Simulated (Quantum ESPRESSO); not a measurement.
## Li2O (Fm-3m): a worked LO-TO splitting

Wanted: the LO mode of Li2O (Fm-3m) from the TO mode and the field response.

Calculated with Quantum ESPRESSO 7.5; DFT PBE, scalar-relativistic, plane waves, PseudoDojo norm-conserving pseudopotentials.

## (1) The relaxed structure

The structure is cubic, space group Fm-3m (No. 225). Conventional cell: a = 4.622 Å, b = 4.622 Å, c = 4.622 Å, α = 90.00°, β = 90.00°, γ = 90.00°. Nearest to Li lie 4 O at 2.00 Å. Nearest to O lie 8 Li at 2.00 Å. Farther neighbours and most contacts between anions are not listed.

As a file:

```cif
data_structure
_symmetry_space_group_name_H-M 'P 1'
_symmetry_Int_Tables_number 1
_cell_length_a 3.2686
_cell_length_b 3.2686
_cell_length_c 3.2686
_cell_angle_alpha 60.000
_cell_angle_beta 60.000
_cell_angle_gamma 60.000
_cell_volume 24.69
loop_
_atom_site_label
_atom_site_type_symbol
_atom_site_fract_x
_atom_site_fract_y
_atom_site_fract_z
_atom_site_occupancy
Li1 Li 0.75000 0.75000 0.75000 1
Li2 Li 0.25000 0.25000 0.25000 1
O3 O 0.00000 0.00000 0.00000 1
```

This is the cell after its relaxation at this level of theory, not the database cell from which that began.

## (2) What the response run gave

A linear-response run on the relaxed cell, with the response to an electric field; only its zone-centre results are used. Cutoff 92 Ry, k mesh 8×8×8.

Output:

```text
[banners, grids, parts of the stress and lines that vanish by symmetry left out]
Program PHONON v.7.5
     Reading xml data from directory:

[...]
Exchange-correlation= PBE
                           (   1   4   3   4   0   0   0)
[...]
(   8 q-points):
[...]
kinetic-energy cut-off    =      92.0000  Ry
     charge density cut-off    =     368.0000  Ry
     convergence threshold     =      1.0E-18
[...]
Exchange-correlation= PBE
                           (   1   4   3   4   0   0   0)
[...]
q = (   0.0000000   0.0000000   0.0000000 )
     49 Sym.Ops. (with q -> -q+G )
     G cutoff =  355.6340  (  19795 G-vectors)     FFT grid: ( 40, 40, 40)
     number of k points=    29
[...]
Mode symmetry, O_h (m-3m)  point group:
[...]
Dielectric constant
[...]
End of electric fields calculation
          Dielectric constant in cartesian axis
          (       2.903054718      -0.000000000       0.000000000 )
          (      -0.000000000       2.903054718      -0.000000000 )
          (      -0.000000000      -0.000000000       2.903054718 )
          Effective charges (d Force / dE) in cartesian axis without acoustic sum rule applied (asr)
           atom    1  Li    Mean Z*:        0.90613
      Ex  (        0.90613       -0.00000       -0.00000 )
      Ey  (       -0.00000        0.90613        0.00000 )
      Ez  (       -0.00000        0.00000        0.90613 )
           atom    2  Li    Mean Z*:        0.90613
      Ex  (        0.90613        0.00000        0.00000 )
      Ey  (        0.00000        0.90613        0.00000 )
      Ez  (        0.00000        0.00000        0.90613 )
           atom    3  O     Mean Z*:       -1.81200
      Ex  (       -1.81200        0.00000        0.00000 )
      Ey  (        0.00000       -1.81200        0.00000 )
      Ez  (        0.00000       -0.00000       -1.81200 )
          Effective charges Sum: Mean:        0.00027
[...]
Effective charges (d Force / dE) in cartesian axis with asr applied:
           atom    1  Li    Mean Z*:        0.90604
[...]
atom    2  Li    Mean Z*:        0.90604
[...]
atom    3  O     Mean Z*:       -1.81209
[...]
Representation #   1 modes #   1   2   3
[...]
End of self-consistent calculation
     Convergence has been achieved
     Representation #   2 modes #   4   5   6
[...]
End of self-consistent calculation
     Convergence has been achieved
     Representation #   3 modes #   7   8   9
[...]
End of self-consistent calculation
     Convergence has been achieved
[...]
freq (   9-   9) =        661.3  [cm-1]   --> A'
[...]
Mode symmetry, C_2v (mm2)  point group:
[...]
q = (    0.353553391   0.000000000   0.353553391 )
[...]
Mode symmetry, C_2v (mm2)  point group:
     freq (   1-   1) =        221.6  [cm-1]   --> B_2  D_4  S_4
     freq (   2-   2) =        285.6  [cm-1]   --> B_1  D_3  S_3
     freq (   3-   3) =        370.6  [cm-1]   --> A_1  D_1  S_1
     freq (   4-   4) =        399.9  [cm-1]   --> B_2  D_4  S_4
     freq (   5-   5) =        409.6  [cm-1]   --> A_2  D_2  S_2
     freq (   6-   6) =        444.9  [cm-1]   --> B_2  D_4  S_4
     freq (   7-   7) =        480.7  [cm-1]   --> B_1  D_3  S_3
     freq (   8-   8) =        582.3  [cm-1]   --> A_1  D_1  S_1
     freq (   9-   9) =        630.5  [cm-1]   --> A_1  D_1  S_1
[...]
Mode symmetry, D_4h(4/mmm) point group:
[...]
Convergence has been achieved
[...]
q = (    0.000000000  -0.707106781   0.000000000 )
[...]
freq (    8) =      17.269809 [THz] =     576.058806 [cm-1]
     freq (    9) =      21.472659 [THz] =     716.250798 [cm-1]
[...]
Mode symmetry, D_4h(4/mmm) point group:
     freq (   1-   1) =        217.9  [cm-1]   --> B_1u X_2' M_2'
     freq (   2-   3) =        263.0  [cm-1]   --> E_g  X_5  M_5
     freq (   4-   5) =        358.1  [cm-1]   --> E_u  X_5' M_5'
     freq (   6-   6) =        462.1  [cm-1]   --> A_2u X_4' M_4'
     freq (   7-   8) =        576.1  [cm-1]   --> E_u  X_5' M_5'
     freq (   9-   9) =        716.3  [cm-1]   --> A_1g X_1  M_1
[...]
Mode symmetry, D_2d (-42m) point group:
[...]
Convergence has been achieved
[...]
Convergence has been achieved
[...]
Convergence has been achieved
     Representation #   4 mode #   4
[...]
Convergence has been achieved
     Representation #   5 mode #   5
[...]
Convergence has been achieved
     Representation #   6 modes #   6   7
[...]
End of self-consistent calculation
     Convergence has been achieved
     Representation #   7 modes #   8   9
[...]
End of self-consistent calculation
     Convergence has been achieved
[...]
q = (   -0.353553391  -0.707106781   0.000000000 )
[...]
freq (    1) =       7.069848 [THz] =     235.824731 [cm-1]
     freq (    2) =       7.404079 [THz] =     246.973499 [cm-1]
     freq (    3) =      10.918916 [THz] =     364.215819 [cm-1]
     freq (    4) =      12.344451 [THz] =     411.766579 [cm-1]
[...]
freq (    8) =      18.822233 [THz] =     627.842125 [cm-1]
     freq (    9) =      19.477580 [THz] =     649.702131 [cm-1]
[...]
Mode symmetry, D_2d (-42m) point group:
     freq (   1-   1) =        235.8  [cm-1]   --> B_1  X_2  W_1'
     freq (   2-   2) =        247.0  [cm-1]   --> A_2  X_4  W_2'
     freq (   3-   3) =        364.2  [cm-1]   --> B_2  X_3  W_2
     freq (   4-   5) =        411.8  [cm-1]   --> E    X_5  W_3
     freq (   6-   7) =        453.0  [cm-1]   --> E    X_5  W_3
     freq (   8-   8) =        627.8  [cm-1]   --> B_2  X_3  W_2
     freq (   9-   9) =        649.7  [cm-1]   --> A_1  X_1  W_1

   JOB DONE.
```

```csv
quantity,value
cell volume Ω (Å³),24.692
mass of Li (u),6.940
mass of O (u),15.999
"Born charge of Li, raw (e)",0.906
"Born charge of O, raw (e)",-1.812
ε∞,2.903
ω(TO) after the sum rule (cm⁻¹),425.8
```

## (3) The calculation

The charges must sum to zero over the cell; taking off their mean, 0.000 e, leaves Z* = -1.812 e on O. In the polar mode O moves against the two Li, so the reduced mass is μ = 16.00 × 13.88 / 29.88 = 7.432 u.

A longitudinal wave builds up a field that adds to the restoring force: ω(LO)² = ω(TO)² + 4π Z*² / (μ Ω ε∞), in Hartree atomic units. With μ = 13548 electron masses and Ω = 166.63 bohr³ the second term is 6.2960e-06 Ha², or 303271 cm⁻² (1 Ha = 219474.6 cm⁻¹).

So ω(LO) = √(181297 + 303271) = 696.1 cm⁻¹, and by the Lyddane-Sachs-Teller relation ε₀ = ε∞ (ω(LO)/ω(TO))² = 7.76.

## (4) Check against the program

The analysis program adds the same non-analytic term to the full matrix, here for q along (1 0 0).

Output:

```text
[banners, grids, parts of the stress and lines that vanish by symmetry left out]
[banner, memory and clock lines left out]
Program DYNMAT v.7.5

     Reading Dynamical Matrix from file x.dyn1
     ...Force constants read
     ...epsilon and Z* read

     Polarizability (A^3 units)
     multiply by 0.611863 for Clausius-Mossotti correction
         3.739405   -0.000000   -0.000000
        -0.000000    3.739405   -0.000000
         0.000000   -0.000000    3.739405

     IR activities are in (D/A)^2/amu units

# mode   [cm-1]    [THz]      IR
    1     -0.00   -0.0000    0.0000
    2     -0.00   -0.0000    0.0000
[...]
8    521.78   15.6425    0.0000
    9    696.12   20.8691   10.1932

[end of the log left out, with the tail of the file of modes that dynmat.x writes under the same name]
```

ε₀ comes from the program's run without a direction of q.

```csv
quantity,by hand,program
ω(LO) (cm⁻¹),696.1,696.1
ε₀,7.76,7.76
```

## (5) Outcome

```yaml
to_mode: 425.8 cm⁻¹
lo_mode: 696.1 cm⁻¹
static_dielectric_constant: 7.760
```

**Reading.** The LO mode of Li2O (Fm-3m) lies at 696 cm⁻¹, 270 cm⁻¹ above the TO mode; the formula meets the program within 0.1 cm⁻¹, as it must for a cubic crystal with one polar mode. ω(LO)² − ω(TO)² goes with Z*²/ε∞: an error of 5 % in ε∞ would move the LO mode by 10.5 cm⁻¹, and semilocal functionals tend to overestimate ε∞. These are harmonic values at zero temperature, at the volume of this functional, for the structure held cubic; stability elsewhere in the zone is no part of this calculation.

Measured cost of this study's runs, whether or not they are used above (PBE, Li2O, 3 atoms, k-mesh 8×8×8, cutoff 92 Ry), on shared hosts:

| program | run | q-mesh | hardware | runs | wall time |
| --- | --- | --- | --- | --- | --- |
| Quantum ESPRESSO's pw.x | SCF | – | 4 MPI ranks of Arm Neoverse V1 | 1 | 4.6 s |
| Quantum ESPRESSO's ph.x | phonons by linear response | 4×4×4 | 4 MPI ranks of Arm Neoverse V1 | 1 | 30 min |
| Quantum ESPRESSO's dynmat.x | zone-centre modes, IR and Raman | – | 1 thread of Arm Neoverse V1 | 2 | 0.45 s each |

Each time is that of one step. Some steps read the files of earlier runs, which need not all be listed here.

[Host names and launcher messages were left out of these logs when they were recorded.]

[Logs are printed without paths, hosts, clocks, repeated set-up lines and the standing remarks that a program may print on its own settings, such as how far it seeks lower states.]

[Hosts, paths, dates, database ids (printed as entryN), source tags and the programs' standing remarks are cut or masked in the printed files.]
